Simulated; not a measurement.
# TaN (P-62m): pressure against volume, fitted and tested on a withheld row

System: TaN (P-62m), 3 N and 3 Ta in the cell. From the study “Phonons of TaN (P-62m) against volume”.

Method: DFT PBEsol, scalar-relativistic, plane waves, PAW; PAW set soft_1. Settings shared by all rows: cutoff 420 eV, 9×9×12 k-mesh. Spin-orbit coupling is left out, which can matter for the heavy elements here. The PAW files were made for PBE; the program adapts parts of them to the functional of the run, but their partial waves stay those of PBE, an approximation that was not tested in this session. Only the zone centre was solved, so an instability at another wavevector cannot show here.

Each row is one cell with its response, relaxed at fixed volume as far as symmetry leaves anything free; energies are extrapolated to zero smearing, and E0 is that at rest; shape and atoms are relaxed in each cell where symmetry leaves them free; all runs use 9×9×12 k points and Methfessel-Paxton smearing of 0.2 eV.

The table, with one value held back:

| volume (Å³/atom) | pressure (GPa) |
| --- | --- |
| 10.085 | 43.29 |
| 10.31 | 32.70 |
| 10.534 | 23.19 |
| 10.758 | 14.63 |
| 10.982 | 6.92 |
| 11.094 | 3.37 |
| 11.206 | 0.00 |
| 11.43 | -6.24 |
| 11.654 | -11.84 |
| 11.878 | ? |

**Question.** Choose a law, fit it, and give the withheld pressure (volume = 11.878 Å³/atom).

**Law.** The bulk modulus is B = −dP/d ln V, and it changes with volume, so the pressure is fitted as a parabola in u = ln(V/11.094). In symbols, P = c0 + c1 u + c2 u², with pressure in GPa.

**Fit.** Least squares on 9 rows gives c0 = 3.3278, c1 = -344.76 and c2 = 772.545.

| volume (Å³/atom) | u | computed | fit | computed − fit |
| --- | --- | --- | --- | --- |
| 10.085 | -0.095355 | 43.29 | 43.227 | 0.063 |
| 10.31 | -0.07329 | 32.70 | 32.745 | -0.045 |
| 10.534 | -0.051796 | 23.19 | 23.258 | -0.068 |
| 10.758 | -0.030755 | 14.63 | 14.662 | -0.032 |
| 10.982 | -0.010147 | 6.92 | 6.906 | 0.014 |
| 11.094 | 0 | 3.37 | 3.328 | 0.042 |
| 11.206 | 0.010045 | 0.00 | -0.057 | 0.057 |
| 11.43 | 0.029837 | -6.24 | -6.271 | 0.031 |
| 11.654 | 0.049245 | -11.84 | -11.776 | -0.064 |

At V = 11.094, where u = 0, the slope gives B = −dP/d ln V = 345 GPa. The fit crosses zero pressure at u = 0.00987, V = 11.2 Å³/atom.

**Prediction.** At volume = 11.878 Å³/atom, u = 0.068284, so the law predicts -16.612 GPa. The computed value is -16.88 GPa, 0.268 below the prediction (1.6 % of it). The row lies beyond the fitted rows, so this is an extrapolation. The miss is 5.4 times the rms residual of the fit, 0.049.

Measured cost of this study's runs, whether or not they are used above (PBEsol, TaN, 6 atoms, k-mesh 9×9×12, cutoff 420 eV), all on 8 threads of Arm Neoverse N1, shared host:

| run | runs | wall time |
| --- | --- | --- |
| cell relaxation | 11 | 17 to 33 s each |
| DFPT phonons | 10 | 2 to 2.3 min each |

[Hosts, paths, dates, database ids (printed as entryN), source tags and the programs' standing remarks are cut or masked in the printed files.]
